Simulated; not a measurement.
# Formation energy and levels of the vacancy V_O in YVO4 (I4_1/amd)

Aim: at which Fermi levels does V_O in YVO4 (I4_1/amd) change its charge? The model is a cell of 24 host atoms with 1 O taken out.

Calculated with an electronic-structure code; place-levels on PBEsol runs: charge-transition levels and formation energies with image-charge correction and potential alignment at the atomic sites; PAW set soft_1.

Experimental background.

“The electronic structure of zircon-type orthovanadates: Effects of high-pressure and cation substitution” (2012, arxiv:1201.5248) reports for YVO4, zircon, by optical absorption and reflectance (flux-grown single crystal): band gap (direct gap at ambient pressure) 3.8 eV [experimental value restated in the paper's theory part; optical absorption edge].

Most raw output is cut from this account.

### Step 1. The structure

The cell holds 23 atoms: 4 Y, 4 V and 15 O. Cell: a = 7.108 Å, b = 7.108 Å, c = 6.240 Å, α = 90.0°, β = 90.0°, γ = 90.0°. It derives from YVO4 (space group I4_1/amd). Nearest the centre at fractional (0.185, 0.500, 0.575): V7 at 1.71 Å, Y2 at 2.29 Å, Y3 at 2.42 Å, O15 at 2.62 Å, O20 at 2.67 Å, O22 at 2.86 Å, O16 at 2.86 Å, O10 at 3.03 Å.

Known beforehand: the electronic dielectric constant, (4.01, 4.01, 4.89), and the static one, (9.78, 9.78, 15.47), from a response run on this crystal (DFPT, PBEsol) at that run's own cell.

The cell's shortest repeat is 6.2 Å.

### Step 2. The runs of each charge state

A transition level is the Fermi level at which two charge states cost the same, so each charge needs its own total energy, at its own relaxed structure.

Random displacements of about 0.05 Å break the site symmetry at the start, so that the relaxation can reach a distorted minimum if there is one. Forces are taken at one point at (¼, ¼, ¼). The cell holds 1 electron more than the neutral one, with a uniform background that keeps it neutral on the whole. The electron count is odd, so at least one spin is unpaired; this run locks the moment at 1 μB.

The sampling was tested on the host first: at the k-points planned (1x1x1 shifted 0.25 0.25 0.25) its energy lies 0.000 eV an atom from the dense-mesh value, under the bound of 0.02 eV set for this test; that bounds the host's error, not the defect's.

One of the inputs; charge, spin and start change from state to state.

Contents of qm1_M1.relax/input.yaml:

```yaml
crystal:
  lattice:
    - [7.10835793, 0.0, 0.0]
    - [0.0, 7.10835793, 0.0]
    - [0.0, 0.0, 6.23950391]
  atoms:
    - { symbol: "Y", position: [0.0, 0.0, 0.0] }
    - { symbol: "Y", position: [0.5, 0.5, 0.5] }
    - { symbol: "Y", position: [0.0, 0.5, 0.25] }
    - { symbol: "Y", position: [0.5, 0.0, 0.75] }
    - { symbol: V, position: [0.0, 0.0, 0.5] }
    - { symbol: V, position: [0.5, 0.5, 0.0] }
    - { symbol: V, position: [0.0, 0.5, 0.75] }
    - { symbol: V, position: [0.5, 0.0, 0.25] }
    - { symbol: O, position: [0.18462198, 0.5, 0.57520486] }
    - { symbol: O, position: [0.68462198, 0.0, 0.07520486] }
    - { symbol: O, position: [0.0, 0.18462198, 0.32520486] }
    - { symbol: O, position: [0.5, 0.68462198, 0.82520486] }
    - { symbol: O, position: [0.0, 0.81537802, 0.32520486] }
    - { symbol: O, position: [0.5, 0.31537802, 0.82520486] }
    - { symbol: O, position: [0.31537802, 0.0, 0.07520486] }
    - { symbol: O, position: [0.81537802, 0.5, 0.57520486] }
    - { symbol: O, position: [0.0, 0.68462198, 0.92479514] }
    - { symbol: O, position: [0.5, 0.18462198, 0.42479514] }
    - { symbol: O, position: [0.18462198, 0.0, 0.67479514] }
    - { symbol: O, position: [0.68462198, 0.5, 0.17479514] }
    - { symbol: O, position: [0.31537802, 0.5, 0.17479514] }
    - { symbol: O, position: [0.81537802, 0.0, 0.67479514] }
    - { symbol: O, position: [0.0, 0.31537802, 0.92479514] }
    - { symbol: O, position: [0.5, 0.81537802, 0.42479514] }
  supercell: [1, 1, 1]
  defects: [{ vacancy: 8 }]
total_charge: -1
basis:
  ecutwfc: 420
  xc_grid: 2
hamiltonian:
  xc: pbesol
  pseudopotentials: { kind: paw, paw: { folder: soft_1 }, xc_functional: pbe }
kpoints:
  mp_grid: { grid: [1, 1, 1], shift: [0.25, 0.25, 0.25] }
magnetization:
  spin_polarized: true
  initial_magnetization: 1
  spin_locking: { lock_magnetization: hard }
scf:
  occupations: { method: fixed }
  max_iter: 60
output:
  forces: true
  charged_corrections: { epsilon: [4.01, 4.01, 4.89], static_epsilon: [9.78, 9.78, 15.47] }
relax:
  f_tol: 0.02
  max_steps: 80
  random_displacement: { amplitude: 0.05, seed: 9415 }
checkpoint:
  write: "../qm1_M1.relax.run"
  compress: false
  write_wavefunctions: true
  write_every: 100000
```

On the command line:

```console
> dft run input.yaml --threads 4 --pin off --max-ram 15073MiB --backend cpu --events-out ev --progress --plain --runs-dir out
```

The relaxed structure is kept and the sampling changed to a 2×2×2 shifted mesh.

The run of this state that the levels use, under PBEsol:

Contents of qm1_M1.point/input.yaml:

```yaml
crystal:
  checkpoint: "../qm1_M1.relax.run"
  host: checkpoint
total_charge: -1
basis:
  ecutwfc: 420
  xc_grid: 2
hamiltonian:
  xc: pbesol
  pseudopotentials: { kind: paw, paw: { folder: soft_1 }, xc_functional: pbe }
kpoints:
  mp_grid: { grid: [2, 2, 2], shift: [0.5, 0.5, 0.5] }
magnetization:
  spin_polarized: true
  initial_magnetization: 1
  spin_locking: { lock_magnetization: hard }
scf:
  occupations: { method: fermi_dirac, width: 0.01 }
  max_iter: 60
output:
  forces: true
  eigenvalues: true
  charged_corrections:
    epsilon: [4.01, 4.01, 4.89]
    static_epsilon: [9.78, 9.78, 15.47]
    defect_position: [0.184622, 0.5, 0.575205]
  eigenstates: { localisation: true }
  populations: true
  efg: {}
checkpoint:
  read: "../qm1_M1.relax.run"
  write: "../qm1_M1.point.run"
  compress: false
  write_wavefunctions: false
  write_every: 100000
```

Relaxations under PBEsol at one point at (¼, ¼, ¼); times on 4 threads of Intel Xeon Platinum 8488C (Sapphire Rapids), shared host:

```
charge  moment (μB)  occupations    outcome  steps  largest displacement against the far atoms (Å)  time
    −1            1        fixed  converged      8                                            0.18  23 s
     0            0        fixed  converged      7                                            0.15   8 s
    +1            1        fixed  converged      7                                            0.18  14 s
     0            2        fixed  converged     15                                            0.22  33 s
```

Single points under PBEsol at a 2×2×2 shifted mesh; times on 4 threads of Intel Xeon Platinum 8488C (Sapphire Rapids), shared host:

```
charge  moment (μB)  occupations    outcome   time
    −1            1  fermi-dirac  converged   16 s
     0            0  fermi-dirac  converged  4.9 s
    +1            1  fermi-dirac  converged   12 s
     0            2  fermi-dirac  converged   13 s
```

Distances (Å) from the ideal centre to the nearest atoms after relaxation with PBEsol:

```
charge  moment (μB)      1.      2.      3.      4.      5.      6.
    −1            1  V 1.82  Y 2.32  O 2.49  Y 2.52  O 2.59  O 2.81
     0            0  V 1.80  Y 2.34  O 2.53  Y 2.53  O 2.59  O 2.80
     0            2  V 1.75  Y 2.45  O 2.49  Y 2.54  O 2.56  O 2.85
    +1            1  V 1.73  Y 2.41  O 2.48  O 2.53  Y 2.58  O 2.81
```

### Step 3. Placing the levels, PBEsol, a 2×2×2 shifted mesh

A charged cell interacts with its images and the background, and its potential has another zero than the host's. place-levels removes the first by a point-charge model, screened by the static dielectric constant since the ions have relaxed around the charge, and the second by comparing potentials at atoms far from the defect.

The host is a run of the defect-free crystal in the same cutoffs, grids and k-points, so that basis and sampling errors cancel in part in the differences. Its band edges come from a run of the primitive cell that searches the zone for them. Chemical potentials are energies per atom of O (O2 molecule), run with the same functional and cutoff.

Contents of levels.point.yaml:

```yaml
host:
  run: host.point.run
  levels_from: { run: edges.point.run }
states: [qm1_M1.point.run, q0.point.run, qp1_M1.point.run, q0_M2.point.run]
geometry_from:
  qm1_M1.point.run: qm1_M1.relax.run
  q0.point.run: q0.relax.run
  qp1_M1.point.run: qp1_M1.relax.run
  q0_M2.point.run: q0_M2.relax.run
  host.point.run: host.relax.run
chemical_potentials:
  O:
    energy: -558.291301
    dataset: <sha256 of the dataset>
epsilon: [4.01, 4.01, 4.89]
static_epsilon: [9.78, 9.78, 15.47]
vertical:
  - { from: qm1_M1.point.run, to: qm1_M1.point_neutral.run }
  - { from: qp1_M1.point.run, to: qp1_M1.point_neutral.run }
```

On the command line:

```console
> dft place-levels levels.point.yaml -- --threads 4 --pin off --max-ram 15073MiB
```

The job ended after 0.27 s (4 threads of Intel Xeon Platinum 8488C (Sapphire Rapids), shared host).

Under PBEsol the gap is 2.93 eV, (+1/0) 2.44, (0/−1) 2.94 (with band filling) eV.

Levels between the charges placed, in eV above the valence top:

```
        gap (eV)  (+1/0)  (0/−1)
PBEsol      2.93    2.44    2.94
```

Corrections by state:

```
charge  moment (μB)  image terms and alignment (eV)  band filling (eV)                                ε used  over the lowest of its charge, as the program ranks them, band filling apart (eV)
    +1          1.0                           0.038                  -  principal values (9.78, 9.78, 15.47)                                                                              0.000
     0          0.0                           0.000                  -                                     -                                                                              0.000
    −1          1.0                           0.193             -0.401  principal values (9.78, 9.78, 15.47)                                                                              0.000
     0          2.0                           0.000                  -                                     -                                                                              0.322
```

The charged structures listed were also run neutral, and place-levels reads from each pair, by the potential or the spins, how wide the charge is by which they differ; that can be the carrier of either run.

```
charge  rms radius (Å)  spread where it is widest against the cell (Å)  wide from (Å)  reading
    +1             1.4                                            0.91           1.08   narrow
    −1             4.1                                            2.92           1.23     wide
```

The neutral runs of these pairs need not share the spin of the lowest neutral state, and very wide values only mean spread over the cell.

From the program's caveats on the states, each cut to its opening words:

- charge +1 (1 μB): its alignment with the host at atomic sites is doubtful: the mean over the far sites moves by +0.1363 eV from their farther parts to their nearer, more than [...]
- charge +1 (1 μB): the far atoms show a dipole or second moment of the defect's charge, for which the correction takes or leaves out 0.057 eV: further moments aren't read, and [...]
- charge +1 (1 μB): its displacements don't fall off away from the defect: farther atoms stand 0.05 Å off the host's places
- charge 0: its displacements don't fall off away from the defect: farther atoms stand 0.036 Å off the host's places
- charge −1 (1 μB): it parts from the run at its places by a charge that spreads by about 2.9 Å along one vector (1.2 Å or more is wide), by its potential at epsilon [4.01, 4.01, [...]
- charge −1 (1 μB): a band-filling correction moves a carrier to the host's band edge, which changes its energy by -0.401 eV
- charge −1 (1 μB): the host's ions (past the first shell or, of a walk that freed a part, those that it held) aren't shown at rest: they stand up to 0.183 Å off their sites, 1.97 [...]
- charge −1 (1 μB): the far atoms show a dipole or second moment of the defect's charge, for which the correction takes or leaves out 0.112 eV: further moments aren't read, and [...]
- charge −1 (1 μB): its moments differ from the host's by 1.2 Bohr magnetons in all (their sizes sum to 1.2), and by over 0.25 at 1 of the sites, 1 far from the defect: check that [...]
- charge −1 (1 μB): its displacements don't fall off away from the defect: farther atoms stand 0.033 Å off the host's places
- charge 0 (2 μB): its displacements don't fall off away from the defect: farther atoms stand 0.053 Å off the host's places

Chemical potentials of the elements' reference phases, run alike. Formation energies (elemental references), with the Fermi level at the valence top and at the conduction bottom (gap 2.93 eV):

```
charge  at valence top (eV)  at conduction bottom (eV)  correction included (eV)
    +1                 3.15                       6.08                      0.04
     0                 5.59                       5.59                      0.00
    −1                 8.53                       5.60                     -0.21
```

```csv
Fermi level (eV),lowest formation energy (eV)
0.00,3.15
0.27,3.41
0.53,3.68
0.80,3.95
1.07,4.21
1.33,4.48
1.60,4.75
1.87,5.02
2.13,5.28
2.40,5.55
2.67,5.59
2.93,5.59
```

### Step 4. The same at the relaxations' own k-points

The relaxations' own energies give the levels at their sampling, for comparison.

Contents of levels.relax_mesh.yaml:

```yaml
host:
  run: host.relax.run
  levels_from: { run: edges.relax.run }
states: [qm1_M1.relax.run, q0.relax.run, qp1_M1.relax.run, q0_M2.relax.run]
chemical_potentials:
  O:
    energy: -558.291301
    dataset: <sha256 of the dataset>
```

On the command line:

```console
> dft place-levels levels.relax_mesh.yaml -- --threads 4 --pin off --max-ram 15073MiB
```

Elapsed: 0.11 s, on 4 threads.

Levels between neighbouring charges, in eV above the valence top:

```
                        gap (eV)  (+1/0)  (0/−1)
one point at (¼, ¼, ¼)      2.93    2.38    2.93
  a 2×2×2 shifted mesh      2.93    2.44    2.94
```

Going from one point at (¼, ¼, ¼) to a 2×2×2 shifted mesh moves the levels that carry no band-filling term by up to 0.07 eV and formation energies against the elements by up to 0.08 eV; band-filling terms, which differ between samplings, are in these energies.

### Step 5. Placing the levels, PBEsol, k-mesh 1x1x1 Gamma

The energy is taken again at the zone centre alone, on the same structure.

qm1_M1.s0/input.yaml, as its differences from qm1_M1.point/input.yaml of step 2:

```diff
@@ -11,3 +11,3 @@
 kpoints:
-  mp_grid: { grid: [2, 2, 2], shift: [0.5, 0.5, 0.5] }
+  mp_grid: { grid: [1, 1, 1] }
 magnetization:
@@ -26,8 +26,5 @@
     defect_position: [0.184622, 0.5, 0.575205]
-  eigenstates: { localisation: true }
-  populations: true
-  efg: {}
 checkpoint:
   read: "../qm1_M1.relax.run"
-  write: "../qm1_M1.point.run"
+  write: "../qm1_M1.s0.run"
   compress: false
```

The job ended after 3.2 s (4 threads; peak memory 0.6 GiB; 11 s of CPU time).

Contents of levels.s0.yaml:

```yaml
host:
  run: host.s0.run
  levels_from: { run: edges.s0.run }
states: [qm1_M1.s0.run, q0.s0.run, qp1_M1.s0.run, q0_M2.s0.run]
geometry_from:
  qm1_M1.s0.run: qm1_M1.relax.run
  q0.s0.run: q0.relax.run
  qp1_M1.s0.run: qp1_M1.relax.run
  q0_M2.s0.run: q0_M2.relax.run
  host.s0.run: host.relax.run
chemical_potentials:
  O:
    energy: -558.291301
    dataset: <sha256 of the dataset>
```

On the command line:

```console
> dft place-levels levels.s0.yaml -- --threads 4 --pin off --max-ram 15073MiB
```

The job ended after 0.18 s (4 threads).

Under PBEsol the gap is 2.93 eV, (+1/0) 2.22, (0/−1) 2.97 (outside the gap) (with band filling) eV.

### Step 6. Levels against the band edges, PBEsol, k-mesh 1x1x1 zone corner

The energy is taken again at a 1×1×1 shifted mesh, on the same structure.

qm1_M1.s1/input.yaml, as its differences from qm1_M1.s0/input.yaml of step 5:

```diff
@@ -11,3 +11,3 @@
 kpoints:
-  mp_grid: { grid: [1, 1, 1] }
+  mp_grid: { grid: [1, 1, 1], shift: [0.5, 0.5, 0.5] }
 magnetization:
@@ -28,3 +28,3 @@
   read: "../qm1_M1.relax.run"
-  write: "../qm1_M1.s0.run"
+  write: "../qm1_M1.s1.run"
   compress: false
```

It took 4.9 s on 4 threads; peak memory 0.7 GiB.

Contents of levels.s1.yaml:

```yaml
host:
  run: host.s1.run
  levels_from: { run: edges.s1.run }
states: [qm1_M1.s1.run, q0.s1.run, qp1_M1.s1.run, q0_M2.s1.run]
geometry_from:
  qm1_M1.s1.run: qm1_M1.relax.run
  q0.s1.run: q0.relax.run
  qp1_M1.s1.run: qp1_M1.relax.run
  q0_M2.s1.run: q0_M2.relax.run
  host.s1.run: host.relax.run
chemical_potentials:
  O:
    energy: -558.291301
    dataset: <sha256 of the dataset>
```

On the command line:

```console
> dft place-levels levels.s1.yaml -- --threads 4 --pin off --max-ram 15073MiB
```

It took 0.17 s on 4 threads.

Under PBEsol the gap is 2.93 eV, (+1/0) 2.58, (0/−1) 2.93 (with band filling) eV; the stage before (PBEsol, at other k-points) gave a gap of 2.93 eV and levels within 0.36 eV of these.

### Step 7. Levels against the band edges, PBEsol, k-mesh 2x2x2 Gamma

The energy is taken again at a 2×2×2 Γ-centred mesh, on the same structure.

qm1_M1.s2/input.yaml, as its differences from qm1_M1.s1/input.yaml of step 6:

```diff
@@ -11,3 +11,3 @@
 kpoints:
-  mp_grid: { grid: [1, 1, 1], shift: [0.5, 0.5, 0.5] }
+  mp_grid: { grid: [2, 2, 2] }
 magnetization:
@@ -28,3 +28,3 @@
   read: "../qm1_M1.relax.run"
-  write: "../qm1_M1.s1.run"
+  write: "../qm1_M1.s2.run"
   compress: false
```

Run time: 13 s. Hardware: 4 threads; peak memory 1.3 GiB.

Contents of levels.s2.yaml:

```yaml
host:
  run: host.s2.run
  levels_from: { run: edges.s2.run }
states: [qm1_M1.s2.run, q0.s2.run, qp1_M1.s2.run, q0_M2.s2.run]
geometry_from:
  qm1_M1.s2.run: qm1_M1.relax.run
  q0.s2.run: q0.relax.run
  qp1_M1.s2.run: qp1_M1.relax.run
  q0_M2.s2.run: q0_M2.relax.run
  host.s2.run: host.relax.run
chemical_potentials:
  O:
    energy: -558.291301
    dataset: <sha256 of the dataset>
```

On the command line:

```console
> dft place-levels levels.s2.yaml -- --threads 4 --pin off --max-ram 15073MiB
```

Elapsed: 0.18 s, on 4 threads.

Under PBEsol the gap is 2.93 eV, (+1/0) 2.46, (0/−1) 2.93 (with band filling) eV; the stage before (PBEsol, at other k-points) gave a gap of 2.93 eV and levels within 0.12 eV of these.

[end of part 1 of 2]

[Logs are printed without paths, hosts, clocks, repeated set-up lines and the standing remarks that a program may print on its own settings, such as how far it seeks lower states.]

[Hosts, paths, dates, database ids (printed as entryN), source tags and the programs' standing remarks are cut or masked in the printed files.]

[Where a table of states has a column of steps, it counts the stored structures, which are thinned; the runs took as many ionic steps or more.]

[A defect's name tells the site on which it was built; relaxed atoms can leave that site.]

[For some hosts the program warned that the k-mesh of the response run may be too coarse for force constants and the static dielectric constant; such warnings are not shown here.]
